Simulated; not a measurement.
# Polarisability and absorbance of two-dimensional H2PdO2 (model structure)

Aim: how much light one layer of H2PdO2 (model structure) absorbs, and at which energies. The structure is a model built here, which may or may not match a known phase.

Program: an electronic-structure code. Level of theory: DFT, PBE, plane-wave PAW, default files, scalar-relativistic, independent-particle optical response without local fields. Results are calculated unless marked as measured.

**1. The starting structure**

The cell holds 5 atoms: 1 Pd, 2 O and 2 H. Its edges and angles: a = 3.281 Å, b = 3.278 Å, c = 32.097 Å, α = 90.0°, β = 90.0°, γ = 60.0°. All Ni replaced by Pd in a single layer of NiH2O2. Vacuum lies along c. The height across the vacuum is the one that the program set for its solve, not the one typed.

**2. Relaxation**

The structure was built or cut out here, so it is relaxed before any spectrum is computed.

This step: DFT, PBE, plane-wave PAW, default files, scalar-relativistic, relaxation.

File input.yaml:

```yaml
crystal:
  lattice:
    - [3.28059619, 0.0, 0.0]
    - [1.63686472, 2.83955967, 0.0]
    - [0.0, 0.0, 19.97958567]
  atoms:
    - { symbol: Pd, position: [0.66766804, 0.66640005, 0.49999467] }
    - { symbol: O, position: [0.0, 0.0, 0.44664772] }
    - { symbol: O, position: [0.33386104, 0.33463996, 0.55332763] }
    - { symbol: H, position: [0.00499622, 0.99027382, 0.39618077] }
    - { symbol: H, position: [0.33617857, 0.33759245, 0.60381923] }
  periodic: [true, true, false]
kpoints:
  mp_grid: { grid: [9, 9, 1] }
scf:
  occupations: { method: fermi_dirac, width: 0.05 }
hamiltonian:
  xc: pbe
  pseudopotentials: { kind: paw }
output:
  forces: true
  stress: true
relax:
  f_tol: 0.02
  max_steps: 50
  cell: {}
```

Run with:

```
dft run input.yaml --threads 4 --pin off --max-ram 8192MiB --backend cpu --events-out ev --progress --plain --runs-dir out
```

Numbers of over 12 decimals in the logs are rounded to 6 here.

What it wrote:

```text
Warning: crystal.periodic: the lattice vector that does not repeat stood 0.000° off the slab's normal, 19.980 Å along it as the deck builds it. The run solves the slab on a vector along the normal, 32.097 Å long, with every atom where it was (on the deck's vector they left 15.83 Å outside them, and the widest stretch free of ions among them is 1.07 Å). A fractional position that the run reports is one of the run's ce [...]
crystal.periodic: the lattice vector that does not repeat stood 0.000° off the slab's normal, 19.980 Å along it as the deck builds it. The run solves the slab on a vector along the normal, 32.097 Å long, with every atom where it was (on the deck's vector they left 15.83 Å outside them, and the widest stretch free of ions among them is 1.07 Å). A fractional position that the run reports is one of the run's cell, which [...]
Engine: dft, x86_64-unknown-linux-gnu
Pseudopotentials: kind: paw
Pseudopotential: Pd, paw, valence charge 18, recommended cutoff 420 eV (normal), Pd.paw
Pseudopotential: O, paw, valence charge 6, recommended cutoff 420 eV (normal), O.paw
Pseudopotential: H, paw, valence charge 1, recommended cutoff 420 eV (normal), H.paw
Functional definition: PBE
  parameter kappa = 0.804
  parameter beta = 0.066725
  exchange = pbe_x(kappa = kappa, mu = beta*pi^2/3)
  correlation = pbe_c(beta = beta)
Crystal: 5 atoms, lattice volume = 298.999 Å³
Basis set: ecut = 420 eV, 5935 PW (Γ), exchange–correlation on 48×48×432 points (8 copies of the dense FFT grid, shifted against one another)
Bands: 21, of which v1, the nominal top of the filled ones, is band 16 counted from 1 (15 counted from 0)
Symmetry: 1 space group operations
Space group: P1 (ITA 1), of the structure as read, at distance tolerance 6.7e-5 Å
k-points: 41 of 81 (time reversal used)
Non-local potential: Pd, projectors of the file, l = 0: 2, l = 1: 2, l = 2: 2, l = 3: 1
Non-local potential: O, projectors of the file, l = 0: 2, l = 1: 2, l = 2: 1
Non-local potential: H, projectors of the file, l = 0: 2, l = 1: 1
PAW form: soft (Blöchl's): semilocal exchange-correlation on the pseudo side does not see the compensation charge
PAW one-centre angular grid: Pd, 590 points (default); XC on 64 Gauss nodes
PAW one-centre angular grid: O, 110 points (default); XC on 64 Gauss nodes
PAW one-centre angular grid: H, 110 points (default); XC on 64 Gauss nodes
Initial density: superposition of atomic densities (neutral atoms: chi_scale 0, normalization atom), corrected by the library's trained network
Initial wavefunctions: pseudopotential atomic-orbital guess
Functional: x = pbe(κ = 0.804, μ = 0.219515), c = pbe(β = 0.066725)
SCF iter   1: F=—  HF=-8136.559298 eV  |F-HF|=—  |Δ(HF+E_count)|=         —  Δρ=2.29e-3  dr2=1.19e-2  ethr=1.77e-3  ⟨swp⟩=9.1  Hψ=5505  notcnv=0
preconditioner: auto → LDOS  [metal: Δε(μ)=0.111 eV  Ē_g=10.442 eV  σ=0.050 eV  W_gap=0.43  n_scr=18 (ndim 8)  ℏωp=10.5 eV  f_vac=0.809  D(μ)=2.57/eV (n_scr^D=12)  β→1.0]
SCF iter   2: F=—  HF=-8136.560467 eV  |F-HF|=—  |Δ(HF+E_count)|=   1.17e-3  Δρ=5.88e-4  dr2=7.70e-4  ethr=3.73e-5  ⟨swp⟩=3.9  Hψ=2509  notcnv=0
SCF iter   3: F=—  HF=-8136.560669 eV  |F-HF|=—  |Δ(HF+E_count)|=   2.02e-4  Δρ=5.97e-4  dr2=3.98e-4  ethr=2.41e-6  ⟨swp⟩=2.5  Hψ=1787  notcnv=0
SCF iter   4: F=—  HF=-8136.560617 eV  |F-HF|=—  |Δ(HF+E_count)|=   5.19e-5  Δρ=2.92e-4  dr2=1.08e-4  ethr=1.24e-6  ⟨swp⟩=2.9  Hψ=1834  notcnv=0
SCF iter   5: F=—  HF=-8136.560632 eV  |F-HF|=—  |Δ(HF+E_count)|=   1.46e-5  Δρ=8.55e-5  dr2=2.43e-5  ethr=3.38e-7  ⟨swp⟩=1.1  Hψ=895  notcnv=0
SCF iter   6: F=—  HF=-8136.560651 eV  |F-HF|=—  |Δ(HF+E_count)|=   1.94e-5  Δρ=3.08e-5  dr2=2.67e-6  ethr=7.60e-8  ⟨swp⟩=2.4  Hψ=1493  notcnv=0
SCF iter   7: F=—  HF=-8136.560657 eV  |F-HF|=—  |Δ(HF+E_count)|=   5.48e-6  Δρ=9.95e-6  dr2=1.63e-7  ethr=8.36e-9  ⟨swp⟩=3.3  Hψ=1927  notcnv=0
SCF iter   8: F=-8136.560657 eV  HF=-8136.560657 eV  |F-HF|=8.49e-9  |Δ(HF+E_count)|=   3.58e-7  Δρ=6.11e-6  dr2=3.43e-8  ethr=3.13e-10  ⟨swp⟩=6.0  Hψ=3542  notcnv=0
SCF 1 converged in 8 iterations: F = -8136.560657 eV  dr2 = 3.43e-8
  greatest PAW one-centre occupation: 1.000 electrons in one spin orbital (limit 2), on the Pd atom at site 0 (counted from 0), in its partial waves of l = 0
relax step   1: F+E_penalty+E_count = -8136.56065730 eV  Δ(F+E_penalty+E_count) = +0.000e0 eV  max|allowed force component| = 1.216e0 eV/Å  Δτ_max = 0.0000 Å  P = +6.551 N/m  Ω = 298.999 Å³  fix = [c, alpha, beta]  reactions: c +0.000 N/m; alpha +0.000, beta +0.000 N/m/rad  (8 SCF iters, dr2 threshold 1.00e-7 eV, accepted)
Crystal: 5 atoms, lattice volume = 324.182 Å³
Basis set: ecut = 420 eV, 6351 PW (Γ), exchange–correlation on 48×48×432 points (8 copies of the dense FFT grid, shifted against one another)
Initial density: handed on by an earlier stage of this run
Initial wavefunctions: those handed on with the density
iter 1 solved again at ethr=7.20e-4 eV; its pass at ethr=3.10e-3 eV (dr2=2.30e-1 eV) is discarded
SCF iter   1: F=—  HF=-8136.841654 eV  |F-HF|=—  |Δ(HF+E_count)|=         —  Δρ=1.12e-2  dr2=2.32e-1  ethr=7.20e-4  ⟨swp⟩=1.7  Hψ=5697  notcnv=0
preconditioner: auto → LDOS  [metal: Δε(μ)=0.003 eV  Ē_g=10.229 eV  σ=0.050 eV  W_gap=0.02  n_scr=18 (ndim 8)  ℏωp=10.1 eV  f_vac=0.827  D(μ)=3.00/eV (n_scr^D=12)  β→1.0]
SCF iter   2: F=—  HF=-8136.808220 eV  |F-HF|=—  |Δ(HF+E_count)|=   3.34e-2  Δρ=4.92e-3  dr2=8.03e-2  ethr=7.20e-4  ⟨swp⟩=3.4  Hψ=1731  notcnv=0
SCF iter   3: F=—  HF=-8136.796032 eV  |F-HF|=—  |Δ(HF+E_count)|=   1.22e-2  Δρ=2.54e-3  dr2=2.67e-2  ethr=2.51e-4  ⟨swp⟩=2.6  Hψ=1563  notcnv=0
SCF iter   4: F=—  HF=-8136.797727 eV  |F-HF|=—  |Δ(HF+E_count)|=   1.70e-3  Δρ=1.88e-3  dr2=9.93e-3  ethr=8.35e-5  ⟨swp⟩=2.5  Hψ=1474  notcnv=0
SCF iter   5: F=—  HF=-8136.796678 eV  |F-HF|=—  |Δ(HF+E_count)|=   1.05e-3  Δρ=5.70e-4  dr2=7.05e-4  ethr=3.10e-5  ⟨swp⟩=2.9  Hψ=1530  notcnv=0
SCF iter   6: F=—  HF=-8136.796732 eV  |F-HF|=—  |Δ(HF+E_count)|=   5.36e-5  Δρ=1.69e-4  dr2=3.13e-5  ethr=2.20e-6  ⟨swp⟩=2.8  Hψ=1856  notcnv=0
SCF iter   7: F=—  HF=-8136.796719 eV  |F-HF|=—  |Δ(HF+E_count)|=   1.25e-5  Δρ=2.29e-5  dr2=1.81e-6  ethr=9.78e-8  ⟨swp⟩=2.7  Hψ=1739  notcnv=0
SCF iter   8: F=-8136.796722 eV  HF=-8136.796722 eV  |F-HF|=6.59e-7  |Δ(HF+E_count)|=   2.15e-6  Δρ=7.33e-6  dr2=1.33e-7  ethr=1.56e-9  ⟨swp⟩=6.0  Hψ=3562  notcnv=0
SCF 2 converged in 8 iterations: F = -8136.796722 eV  dr2 = 1.33e-7
[...]
relax step  40: F+E_penalty+E_count = -8137.96580554 eV  Δ(F+E_penalty+E_count) = -2.948e-5 eV  max|allowed force component| = 2.967e-2 eV/Å  Δτ_max = 0.0023 Å  P = +0.126 N/m  Ω = 298.018 Å³  energy of the carried Pulay correction = -3.851e-4 eV  fix = [c, alpha, beta]  reactions: c -0.000 N/m; alpha +0.000, beta -0.000 N/m/rad  (6 SCF iters, dr2 threshold 1.57e-7 eV, accepted)
relax step  41: F+E_penalty+E_count = -8137.96472080 eV  Δ(F+E_penalty+E_count) = +1.085e-3 eV  max|allowed force component| = 2.170e-2 eV/Å  Δτ_max = 0.0141 Å  P = -0.012 N/m  Ω = 300.211 Å³  energy of the carried Pulay correction = -1.958e-3 eV  fix = [c, alpha, beta]  reactions: c -0.000 N/m; alpha -0.000, beta -0.000 N/m/rad  (7 SCF iters, dr2 threshold 7.76e-8 eV, accepted)
relax step  42: F+E_penalty+E_count = -8137.96512101 eV  Δ(F+E_penalty+E_count) = -4.002e-4 eV  max|allowed force component| = 9.440e-3 eV/Å  Δτ_max = 0.0206 Å  P = +0.007 N/m  Ω = 299.813 Å³  energy of the carried Pulay correction = -1.665e-3 eV  fix = [c, alpha, beta]  reactions: c +0.000 N/m; alpha +0.000, beta -0.000 N/m/rad  (7 SCF iters, dr2 threshold 2.94e-8 eV, accepted)
relax step  43: F+E_penalty+E_count = -8137.96823137 eV  Δ(F+E_penalty+E_count) = -3.110e-3 eV  max|allowed force component| = 9.437e-3 eV/Å  Δτ_max = 0.0000 Å  P = +0.040 N/m  Ω = 299.813 Å³  fix = [c, alpha, beta]  reactions: c -0.000 N/m; alpha +0.000, beta -0.000 N/m/rad  stress off target by 1.39e-1 N/m on what of the cell is left free  SCF on the basis re-selected at this cell (its energy is not comparable with the rows above)  (8 SCF iters)
relax step  44: F+E_penalty+E_count = -8137.96860987 eV  Δ(F+E_penalty+E_count) = -3.785e-4 eV  max|allowed force component| = 5.526e-4 eV/Å  Δτ_max = 0.0085 Å  P = +0.030 N/m  Ω = 299.905 Å³  energy of the carried Pulay correction = -6.165e-5 eV  fix = [c, alpha, beta]  reactions: c +0.000 N/m; alpha +0.000, beta -0.000 N/m/rad  (7 SCF iters, dr2 threshold 2.41e-8 eV, accepted)
relax step  45: F+E_penalty+E_count = -8137.96850505 eV  Δ(F+E_penalty+E_count) = +1.048e-4 eV  max|allowed force component| = 6.699e-3 eV/Å  Δτ_max = 0.0060 Å  P = +0.013 N/m  Ω = 300.205 Å³  energy of the carried Pulay correction = -2.712e-4 eV  fix = [c, alpha, beta]  reactions: c -0.000 N/m; alpha +0.000, beta -0.000 N/m/rad  (7 SCF iters, dr2 threshold 6.69e-9 eV, accepted)
relax step  46: F+E_penalty+E_count = -8137.96893846 eV  Δ(F+E_penalty+E_count) = -4.334e-4 eV  max|allowed force component| = 6.726e-3 eV/Å  Δτ_max = 0.0000 Å  P = +0.017 N/m  Ω = 300.205 Å³  fix = [c, alpha, beta]  reactions: c -0.000 N/m; alpha +0.000, beta -0.000 N/m/rad  stress off target by 5.20e-2 N/m on what of the cell is left free  SCF on the basis re-selected at this cell (its energy is not comparable with the rows above)  (7 SCF iters)
relax step  47: F+E_penalty+E_count = -8137.96887539 eV  Δ(F+E_penalty+E_count) = +6.307e-5 eV  max|allowed force component| = 1.497e-2 eV/Å  Δτ_max = 0.0053 Å  P = -0.025 N/m  Ω = 300.366 Å³  energy of the carried Pulay correction = -1.119e-4 eV  fix = [c, alpha, beta]  reactions: c +0.000 N/m; alpha -0.000, beta +0.000 N/m/rad  (7 SCF iters, dr2 threshold 3.38e-9 eV, accepted)
iter 1 solved again at ethr=1.09e-6 eV; its pass at ethr=3.10e-3 eV (dr2=3.50e-4 eV) is discarded
SCF iter   1: F=—  HF=-8137.968416 eV  |F-HF|=—  |Δ(HF+E_count)|=         —  Δρ=3.00e-5  dr2=9.74e-8  ethr=1.09e-6  ⟨swp⟩=4.8  Hψ=9301  notcnv=0
eigensolver tolerance schedule: the retry pair's looser diagonalisation over-reported the residual by 3595.08 of it (diagonalisation noise at an unbounded share of the residual, at the tolerance the schedule requests for it); recorded, not acted on — ethr = c·dr2/N_el stays at c = 1.0e-1
preconditioner: auto → Resta (q_TF=auto, 1.878 Å⁻¹)  ε∞=1.8  [insulator: Δε(μ)=0.612 eV  Ē_g=11.785 eV  σ=0.050 eV  W_gap=1.00  n_scr=18 (ndim 8)  ℏωp=10.5 eV  f_vac=0.820  D(μ)=0.02/eV (n_scr^D=0)  ε∞_Penn≈1.8  vacuum switching on, ρ_ref=1.0e-2 e/Å³]
SCF iter   2: F=—  HF=-8137.968814 eV  |F-HF|=—  |Δ(HF+E_count)|=   3.98e-4  Δρ=1.51e-5  dr2=3.54e-8  ethr=3.04e-10  ⟨swp⟩=4.5  Hψ=2521  notcnv=0
SCF iter   3: F=—  HF=-8137.968968 eV  |F-HF|=—  |Δ(HF+E_count)|=   1.54e-4  Δρ=5.94e-6  dr2=3.78e-8  ethr=1.10e-10  ⟨swp⟩=3.5  Hψ=2042  notcnv=0
SCF iter   4: F=—  HF=-8137.969010 eV  |F-HF|=—  |Δ(HF+E_count)|=   4.19e-5  Δρ=8.36e-7  dr2=1.58e-9  ethr=1.10e-10  ⟨swp⟩=2.9  Hψ=1507  notcnv=0
SCF iter   5: F=—  HF=-8137.969011 eV  |F-HF|=—  |Δ(HF+E_count)|=   1.70e-6  Δρ=5.95e-7  dr2=1.73e-9  ethr=4.95e-12  ⟨swp⟩=3.5  Hψ=1943  notcnv=0
SCF iter   6: F=—  HF=-8137.969012 eV  |F-HF|=—  |Δ(HF+E_count)|=   4.35e-7  Δρ=9.48e-8  dr2=2.72e-11  ethr=4.95e-12  ⟨swp⟩=2.3  Hψ=1225  notcnv=0
SCF iter   7: F=-8137.969012 eV  HF=-8137.969012 eV  |F-HF|=1.26e-10  |Δ(HF+E_count)|=   1.46e-8  Δρ=3.56e-8  dr2=3.22e-12  ethr=1.00e-12  ⟨swp⟩=8.7  Hψ=4876  notcnv=0
SCF 48 converged in 7 iterations: F = -8137.969012 eV  dr2 = 3.22e-12
relax step  48: F+E_penalty+E_count = -8137.96901176 eV  Δ(F+E_penalty+E_count) = -1.364e-4 eV  max|allowed force component| = 1.502e-2 eV/Å  Δτ_max = 0.0000 Å  P = -0.025 N/m  Ω = 300.366 Å³  fix = [c, alpha, beta]  reactions: c +0.000 N/m; alpha -0.000, beta +0.000 N/m/rad  stress off target by 4.64e-2 N/m on what of the cell is left free  SCF on the basis re-selected at this cell (its energy is not comparable with the rows above)  (7 SCF iters)
basis re-selected at this cell: Δ(F+E_penalty+E_count) = -1.364e-4 eV, ΔP = +0.001 N/m vs the last step (what re-selecting the basis moved, of the pressure what is left beyond the Pulay correction that the steps carried, after the strain that the cell walked since its last selection, with what the two solves' SCF thresholds leave and, on support functions, any second-order correction that the steps lacked; it is no m [...]
SCF converged after 7 iterations
Free energy (F): -8137.969012 eV
Harris-Foulkes:  -8137.969012 eV  (|F-HF|=1.26e-10)
Internal energy: -8137.968680 eV  (E = F + TS)
E sigma→0 (E₀):  -8137.968846 eV
Entropy (-TS):   -0.000332 eV (-0.066 meV/atom)
Fermi energy:    -4.115322 eV
--- Per-component energies (eV) ---
  E_band       = -779.330633
  E_kinetic    = 887.131968
  E_local      = -71084.011957  (includes V_loc(G=0)·N_el)
  E_nonlocal   = 317.709366
  E_hartree    = 34960.216939
  E_xc         = -331.257224
  E_vxc        = -419.107417  (∫ρ·V_xc dr)
  E_paw        = -4067.283509  (= ΣΔE_a)
  E_vpaw       = -401.489366  (= ΣTr[D̂ρ^β])
  E_aug_tail   = 0.002631  (compensation charges beyond the density's cutoff)
  E_ewald      = 31179.523106
  E_smearing   = -0.000332  (= −TS)
  E_closure    = -0.000000  (closes the sum)
  Σ components = -8137.969012   (vs F -8137.969012, Δ=0.00e0)
--- Forces (eV/Å), atoms counted from 1 ---
  atom   1  Pd    -0.00489067     0.00119194    -0.00056789
  atom   2  O     -0.01248382     0.00376427    -0.00574886
  atom   3  O      0.01251325    -0.00360234     0.00438409
  atom   4  H      0.01502048    -0.00429971     0.00633286
  atom   5  H     -0.01015918     0.00294582    -0.00440083
  max |Σ_I F_I| component: 6.23e-7 eV/Å
--- 2D stress c σ (N/m, compression-positive) ---
       -0.046354       0.000829      -0.000000
        0.000829      -0.002865       0.000000
       -0.000000       0.000000      -0.000000
  P = ½ c Tr σ = -0.0246 N/m
--- Relaxed structure (42 steps of the walk, 39 accepted, 6 SCFs on fresh bases) ---
  F+E_penalty+E_count = -8137.96901176 eV   max|allowed force component| = 1.502e-2 eV/Å   (the final SCF, on the basis selected at the relaxed cell)
  cell:  # Å, volume = 300.3659 Å³
    - [2.943242, -0.779097, 0]
    - [0.794184, 2.969279, 0]
    - [0, 0, 32.097061]
  atoms:
    - { symbol: Pd, position: [0.668753, 0.665781, 0.311228] }
    - { symbol: O, position: [-0.347507, 0.165806, 0.268793] }
    - { symbol: O, position: [0.684559, 0.165753, 0.353664] }
    - { symbol: H, position: [-0.645281, 1.166486, 0.257090] }
    - { symbol: H, position: [0.982180, 0.165080, 0.365392] }
```

Run time: 2.3 min. Hardware: 4 threads of Intel Xeon Gold 6455B (Sapphire Rapids), shared host; peak memory 0.87 GiB; 8.5 min of CPU time.

With the open boundary the program solves in a cell lengthened to 32.1 Å along the normal; volumes below are of that cell.

The steps of the relaxation (22 of 48):

```
step  energy less that of the first step (eV)  largest force component (eV/Å)  volume (Å³)
   1                                   0.0000                          1.2164       299.00
   3                                  -0.2730                          0.2208       350.42
   5                                  -0.2891                          0.0324       343.85
   8                                  -0.3601                          0.0095       351.13
  10                                  -0.3596                          0.0073       353.06
  12                                  -0.3697                          0.1653       358.43
  14                                  -0.6091                          0.8228       357.55
  17                                  -0.9355                          0.3224       344.51
  19                                  -0.9907                          0.1167       340.33
  21                                  -1.1081                          0.3152       332.03
  23                                  -1.2698                          0.1636       314.12
  26                                  -1.3401                          0.2407       295.69
  28                                  -1.3492                          0.0965       292.54
  30                                  -1.3499                          0.0728       293.47
 32*                                  -1.3696                          0.0166       291.90
  35                                  -1.3882                          0.0556       297.97
  37                                  -1.3894                          0.0092       297.49
  39                                  -1.4051                          0.0502       297.71
  41                                  -1.4041                          0.0217       300.21
  44                                  -1.4080                          0.0006       299.90
 46*                                  -1.4083                          0.0067       300.21
 48*                                  -1.4084                          0.0150       300.37
```

Relaxation steps marked * repeat the geometry before them on a plane-wave basis chosen anew for their cell, so energy and pressure can jump there. Other such steps can lie between the rows shown. Relaxation steps 18, 27, 29 were tried and not accepted.

```
cell as run  before  after   change
      a (Å)   3.281  3.045   -7.2 %
      b (Å)   3.278  3.074   -6.2 %
      γ (°)   60.04  89.85  +49.7 %
```

The atoms that moved most (Å, along periodic axes as changes of fractional coordinates times the final cell, across vacuum about the mean position):

```
atom      dx      dy      dz  length
  H5  -1.179  -0.236  -0.336   1.248
  H4   1.169   0.251   0.336   1.242
  O3   0.898  -0.775   0.296   1.222
  O2  -0.891   0.763  -0.296   1.210
```

Final coordinates:

```xyz
5
Lattice="2.9432 -0.7791 0.0000 0.7942 2.9693 0.0000 0.0000 0.0000 32.0971" Properties=species:S:1:pos:R:3
Pd    2.4971    1.4559    9.9895
O    -0.8911    0.7631    8.6275
O     2.1465   -0.0412   11.3516
H     1.9704    3.1873    8.2518
H     0.0787    0.5041   11.7280
```

The relaxation ends with a largest force component of 0.015 eV/Å.

(Continued in part 2 of 2.)

[Logs are printed without paths, hosts, clocks, repeated set-up lines and the standing remarks that a program may print on its own settings, such as how far it seeks lower states.]

[Hosts, paths, dates, database ids (printed as entryN), source tags and the programs' standing remarks are cut or masked in the printed files.]
